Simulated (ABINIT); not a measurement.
# MgF2 (Sellaite): G0W0 with ABINIT, start to end

How does a plane-wave GW calculation on MgF2 (Sellaite) run from the first input to the gap?

Main program and level: ABINIT 10.8.3; PBE and many-body steps on it, plane waves.

**1. Set-up**

Symmetry: P4_2/mnm, No. 136, tetragonal system. The conventional cell has a = 4.625 Å, b = 4.625 Å, c = 3.052 Å, α = 90.00°, β = 90.00°, γ = 90.00°. Nearest to Mg lie 6 F at 1.98 to 2.00 Å. Nearest to F lie 3 Mg at 1.98 to 2.00 Å. Farther neighbours and most contacts between anions are not listed.

The cell and positions come from the Crystallography Open Database and are kept as given unless a step says otherwise.

**2. Ground state**

This step: ABINIT 10.8.3; DFT, PBE, plane waves, norm-conserving pseudopotentials.

The ground-state density comes first.

Contents of run.abi:

```
acell 3*1.0 Angstrom
rprim 
  4.625000000000 0.000000000000 0.000000000000
  0.000000000000 4.625000000000 0.000000000000
  0.000000000000 0.000000000000 3.052000000000
ntypat 2
znucl 12 9
natom 6
typat 1 1 2 2 2 2
xred 
  0.000000000000 0.000000000000 0.000000000000
  0.500000000000 0.500000000000 0.500000000000
  0.303000000000 0.303000000000 0.000000000000
  0.197000000000 0.803000000000 0.500000000000
  0.697000000000 0.697000000000 0.000000000000
  0.803000000000 0.197000000000 0.500000000000
pp_dirpath "pseudos"
pseudos "Mg.upf, F.upf"
ecut 38
ngkpt 4 4 6
nshiftk 1
shiftk 0 0 0
kptopt 1
chksymbreak 0
nband 31
occopt 1
tolvrs 1e-10
nstep 60
prtwf 0
optforces 0
optstress 0
indata_prefix "in"
outdata_prefix "out"
tmpdata_prefix "tmp"
```

Run with:

```sh
$ OMP_NUM_THREADS=1 mpirun -n 4 abinit run.abi > log
```

Numbers of over 12 decimals in the logs are rounded to 6 here.

What it wrote:

```text
.Version 10.8.3 of ABINIT. v10.8.2 released Aug 2026.

 Symmetries : space group P4_2/m n m (#136); Bravais tP (primitive tetrag.)
================================================================================
 Values of the parameters that define the memory need of the present run
     intxc =       0    ionmov =       0      iscf =       7    lmnmax =       5
     lnmax =       5     mgfft =      50  mpssoang =       3    mqgrid =    3001
     natom =       6  nloc_mem =       1    nspden =       1   nspinor =       1
    nsppol =       1      nsym =      16    n1xccc =    2501    ntypat =       2
    occopt =       1   xclevel =       2
-    mband =          31        mffmem =           1         mkmem =           6
       mpw =        4972          nfft =       90000          nkpt =          24
================================================================================
  Rough estimation (10% accuracy) of disk space for files :
================================================================================

--------------------------------------------------------------------------------
------------- Echo of variables that govern the present computation ------------
--------------------------------------------------------------------------------
 -outvars: echo values of preprocessed input variables --------
            acell      1.8897261259E+00  1.8897261259E+00  1.8897261259E+00 Bohr

      chksymbreak           0
             ecut      3.80000000E+01 Hartree
-          fftalg         312

              ixc     -101130
              kpt      0.00000000E+00  0.00000000E+00  0.00000000E+00
                       2.50000000E-01  0.00000000E+00  0.00000000E+00
                       5.00000000E-01  0.00000000E+00  0.00000000E+00
                       2.50000000E-01  2.50000000E-01  0.00000000E+00
                       5.00000000E-01  2.50000000E-01  0.00000000E+00
                       5.00000000E-01  5.00000000E-01  0.00000000E+00
                       0.00000000E+00  0.00000000E+00  1.66666667E-01
                       2.50000000E-01  0.00000000E+00  1.66666667E-01
                       5.00000000E-01  0.00000000E+00  1.66666667E-01
   [... 13 further rows ...]
                       5.00000000E-01  2.50000000E-01  5.00000000E-01
                       5.00000000E-01  5.00000000E-01  5.00000000E-01
         kptrlatt        4    0    0      0    4    0      0    0    6
          kptrlen      3.46046648E+01
P           mkmem           6
            natom           6
            nband          31
            ngfft          50      50      36
             nkpt          24
            nstep          60
             nsym          16
           ntypat           2
              occ      2.000000  2.000000  2.000000  2.000000  2.000000  2.000000
                       2.000000  2.000000  2.000000  2.000000  2.000000  2.000000
                       2.000000  2.000000  2.000000  2.000000  2.000000  2.000000
                       2.000000  2.000000  2.000000  2.000000  2.000000  2.000000
                       0.000000  0.000000  0.000000  0.000000  0.000000  0.000000
                       0.000000
        optforces           0
        optstress           0
            prtwf           0
            rprim      4.6250000000E+00  0.0000000000E+00  0.0000000000E+00
[...]
spgroup         136

           tolvrs      1.00000000E-10

             xred      0.0000000000E+00  0.0000000000E+00  0.0000000000E+00
[...]
znucl       12.00000    9.00000

================================================================================

 chkinp: Checking input parameters for consistency.

================================================================================
== DATASET  1 ==================================================================
-   mpi_nproc: 4, omp_nthreads: 1 (-1 if OMP is not activated)

--- !DatasetInfo
iteration_state: {dtset: 1, }
dimensions: {natom: 6, nkpt: 24, mband: 31, nsppol: 1, nspinor: 1, nspden: 1, mpw: 4972, }
cutoff_energies: {ecut:  38.0, pawecutdg:  -1.0, }
electrons: {nelect:   4.80000000E+01, charge:   0.00000000E+00, occopt:   1.00000000E+00, tsmear:   1.00000000E-02, }

 Real(R)+Recip(G) space primitive vectors, cartesian coordinates (Bohr,Bohr^-1):
 R(1)=  8.7399833  0.0000000  0.0000000  G(1)=  0.1144167  0.0000000  0.0000000
 R(2)=  0.0000000  8.7399833  0.0000000  G(2)=  0.0000000  0.1144167  0.0000000
 R(3)=  0.0000000  0.0000000  5.7674441  G(3)=  0.0000000  0.0000000  0.1733870
 Unit cell volume ucvol=  4.4055954E+02 bohr^3
 Angles (23,13,12)=  9.00000000E+01  9.00000000E+01  9.00000000E+01 degrees

 getcut: wavevector=  0.0000  0.0000  0.0000  ngfft=  50  50  36
         ecut(hartree)=     38.000   => boxcut(ratio)=   2.06159

--- Pseudopotential description ------------------------------------------------
- Mg Generated using ONCVPSP code by D. R. Hamann
- 12.00000  10.00000  171031                  znucl, zion, pspdat
12 -101130 1 -1 1510                          pspcod,pspxc,lmax,lloc,mmax
     nproj     2     2     0
  pspatm : epsatm=    9.22893308
         --- l  ekb(1:nproj) -->
[...]
pspatm: atomic psp has been read  and splines computed

- F Generated using ONCVPSP code by D. R. Hamann
-  9.00000   7.00000  171031                  znucl, zion, pspdat
12 -101130 2 -1 832                           pspcod,pspxc,lmax,lloc,mmax
     nproj     2     2     1
  pspatm : epsatm=    4.87625608
         --- l  ekb(1:nproj) -->
[...]
2   -2.441503
 pspatm: atomic psp has been read  and splines computed

   1.82221874E+03                                ecore*ucvol(ha*bohr**3)
--------------------------------------------------------------------------------

_setup2: Arith. and geom. avg. npw (full set) are    4929.677    4929.657

================================================================================

--- !BeginCycle
iteration_state: {dtset: 1, }
solver: {iscf: 7, nstep: 60, nline: 4, wfoptalg: 0, }
tolerances: {tolvrs: 1.00E-10, }

     iter   Etot(hartree)      deltaE(h)  residm     vres2
 ETOT  1  -217.60160532008    -2.176E+02 1.137E-01 4.162E+02
 ETOT  2  -217.70383413591    -1.022E-01 1.231E-02 3.175E+02
 ETOT  3  -217.84570715021    -1.419E-01 9.310E-03 5.430E+00
 ETOT  4  -217.84778718078    -2.080E-03 8.908E-04 5.796E-02
 ETOT  5  -217.84779632424    -9.143E-06 4.975E-04 6.472E-03
 ETOT  6  -217.84779712932    -8.051E-07 8.009E-04 2.284E-04
 ETOT  7  -217.84779715915    -2.983E-08 2.271E-04 1.622E-05
 ETOT  8  -217.84779716270    -3.550E-09 3.112E-04 4.313E-07
 ETOT  9  -217.84779716271    -8.185E-12 7.034E-05 2.722E-09
 ETOT 10  -217.84779716271    -4.604E-12 8.884E-05 1.912E-10
 ETOT 11  -217.84779716272    -1.131E-11 1.872E-05 3.868E-12

 At SCF step   11       vres2   =  3.87E-12 < tolvrs=  1.00E-10 =>converged.

--- !ResultsGS
iteration_state: {dtset: 1, }
comment   : Summary of ground state results
lattice_vectors:
- [  8.7399833,   0.0000000,   0.0000000, ]
- [  0.0000000,   8.7399833,   0.0000000, ]
- [  0.0000000,   0.0000000,   5.7674441, ]
lattice_lengths: [   8.73998,    8.73998,    5.76744, ]
lattice_angles: [ 90.000,  90.000,  90.000, ] # degrees, (23, 13, 12)
lattice_volume:   4.4055954E+02
convergence: {deltae: -1.131E-11, res2:  3.868E-12, residm:  1.872E-05, diffor:  0.000E+00, }
etotal    :  -2.17847797E+02
entropy   :   0.00000000E+00
fermie    :   2.49386953E-03
cartesian_stress_tensor: null
pressure_GPa: null
xred      :
- [  0.0000E+00,   0.0000E+00,   0.0000E+00, Mg]
- [  5.0000E-01,   5.0000E-01,   5.0000E-01, Mg]
- [  3.0300E-01,   3.0300E-01,   0.0000E+00,  F]
- [  1.9700E-01,   8.0300E-01,   5.0000E-01,  F]
- [  6.9700E-01,   6.9700E-01,   0.0000E+00,  F]
- [  8.0300E-01,   1.9700E-01,   5.0000E-01,  F]
cartesian_forces: null
force_length_stats: {min: null, max: null, mean: null, }

 Integrated electronic density in atomic spheres:
 ------------------------------------------------
 Atom  Sphere_radius  Integrated_density
[...]
================================================================================

 ----iterations are completed or convergence reached----

 Mean square residual over all n,k,spin=   52.885E-09; max=  18.720E-06
 reduced coordinates (array xred) for    6 atoms
[...]
0.500000000000      0.500000000000      0.500000000000
       0.303000000000      0.303000000000      0.000000000000
       0.197000000000      0.803000000000      0.500000000000
       0.697000000000      0.697000000000      0.000000000000
       0.803000000000      0.197000000000      0.500000000000
 rms dE/dt=  0.0000E+00; max dE/dt=  0.0000E+00; dE/dt below (all hartree)
    1       0.000000000000      0.000000000000      0.000000000000
    2       0.000000000000      0.000000000000      0.000000000000
    3       0.000000000000      0.000000000000      0.000000000000
    4       0.000000000000      0.000000000000      0.000000000000
    5       0.000000000000      0.000000000000      0.000000000000
    6       0.000000000000      0.000000000000      0.000000000000

 cartesian coordinates (angstrom) at end:
    1      0.000000     0.000000     0.000000
    2      2.312500     2.312500     1.526000
    3      1.401375     1.401375     0.000000
    4      0.911125     3.713875     1.526000
    5      3.223625     3.223625     0.000000
    6      3.713875     0.911125     1.526000
 length scales=  1.889726125908  1.889726125908  1.889726125908 bohr
              =  1.000000000000  1.000000000000  1.000000000000 angstroms
 prteigrs : about to open file out_EIG
 Fermi (or HOMO) energy (hartree) =   0.00249   Average Vxc (hartree)=  -0.36469
 Eigenvalues (hartree) for nkpt=  24  k points:
 kpt#   1, nband= 31, wtk=  0.01042, kpt=  0.0000  0.0000  0.0000 (reduced coord)
  -2.60284   -2.60280   -1.38260   -1.38260   -1.38153   -1.38153   -1.38141   -1.38130
  -0.75687   -0.72649   -0.72649   -0.72411   -0.14666   -0.08852   -0.07403   -0.07403
  -0.06725   -0.06618   -0.04252   -0.04252   -0.02461   -0.00954   -0.00954    0.00249
   0.26531    0.45470    0.45470    0.51035    0.53508    0.58463    0.59402
 prteigrs : prtvol=0 or 1, do not print more k-points.

--- !EnergyTerms
iteration_state     : {dtset: 1, }
comment             : Components of total free energy in Hartree
kinetic             :  1.33332188904278E+02
hartree             :  7.02615906876554E+01
xc                  : -3.83111410593228E+01
Ewald energy        : -1.24931702858674E+02
psp_core            :  4.13614641667689E+00
local_psp           : -2.15603532179920E+02
non_local_psp       : -4.67313470734192E+01
total_energy        : -2.17847797162725E+02
total_energy_eV     : -5.92794055143103E+03
band_energy         : -3.42784362080354E+01

== END DATASET(S) ==============================================================
================================================================================

 -outvars: echo values of variables after computation  --------
           etotal     -2.1784779716E+02
            nband          31
             nkpt          24
          spgroup         136
 [... the other variables as echoed above ...]

 Calculation completed.
```

Run time: 62 s. Hardware: 4 MPI ranks of Arm Neoverse N1, shared host; peak memory 0.36 GiB.

Numbers from this step:

* total energy: -5927.9406 eV
* gap: 7.152 eV
* k of the valence top: 0, 0, 0
* k of the conduction bottom: 0, 0, 0
* least direct gap: 7.152 eV

The gap is direct, at Γ.

(Continued in part 2 of 3.)

[Paths, hosts, dates, memory and timing lines, banners, echoed tables and standing remarks are left out of the program output.]

[Logs are printed without paths, hosts, clocks, repeated set-up lines and the standing remarks that a program may print on its own settings, such as how far it seeks lower states.]

[Runs of the session that timed out or met a known fault of the program may be left out.]

[Hosts, paths, dates, database ids (printed as entryN), source tags and the programs' standing remarks are cut or masked in the printed files.]

[G0W0 gaps are taken among the corrected bands and points alone; a level outside them can change the order at an edge.]

[Where the unnamed code stands beside ABINIT at settings called matched, ABINIT's density can come from a denser mesh and the files from another edition; pairs whose starting gaps differed by over 0.03 eV were left out, so agreement reads better than it is.]
